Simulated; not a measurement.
# Calculated records

## Optical response of a layer of SnSeO (model structure)

The cell holds 3 atoms: 1 Sn, 1 Se and 1 O. Its edges and angles: a = 3.547 Å, b = 3.547 Å, c = 29.285 Å, α = 90.0°, β = 90.0°, γ = 120.0°. All S replaced by O in a single layer of SnSeS; then relaxed. Vacuum lies along c.

```
Sn Se O
1.0
     3.54727    0.00000    0.00000
    -1.77363    3.07202    0.00000
     0.00000    0.00000   29.28508
Sn Se O
1 1 1
Direct
  0.33333 0.66667 0.31544
  0.00000 0.00000 0.37297
  0.66667 0.33333 0.28433
```

- method: DFT, PBE, plane-wave PAW, default files, scalar-relativistic, independent-particle optical response without local fields (and 2 further levels or steps)
- program: unnamed code
- settings of one run: response mesh 21×21×1, line width 0.1 eV, carrier damping 0.03 eV, cutoff 420 eV, Fermi-Dirac occupations, smearing width 0.05 eV, geometry relaxed
- cost: 3 runs, 79 s in all on 4 threads of Intel Xeon Platinum 8488C (Sapphire Rapids), shared host (the runs of this entry)
- notes: Values taken over the cell’s volume include its vacuum. The program’s warnings: optics band completion and optics on partly filled bands. Bands touch or overlap by little at this level, so the carriers are few and their weight hangs on smearing, mesh and functional. The Fermi-Dirac width of 0.05 eV acts as an electron temperature of 580 K in the carriers’ term. The carriers’ damping of 0.03 eV is typed, not computed; it shapes the response at the lowest energies. Spin-orbit coupling is left out although heavy atoms are present.
- gap on the path: 0 eV
- strongest absorbance peak: 4.34 eV
- peak absorbance: 17.5 %

At this level (PBE, independent particles) the SnSeO sheet is metallic or nearly so and absorbs 0.9 % of green light at normal incidence. In the base run the highest peak of the absorbance, the carriers’ rise at the lowest energies apart, is 17.5 % of normally incident light, at 4.34 eV (E ∥ x, up to 10 eV).

[Logs are printed without paths, hosts, clocks, repeated set-up lines and the standing remarks that a program may print on its own settings, such as how far it seeks lower states.]

[Hosts, paths, dates, database ids (printed as entryN), source tags and the programs' standing remarks are cut or masked in the printed files.]
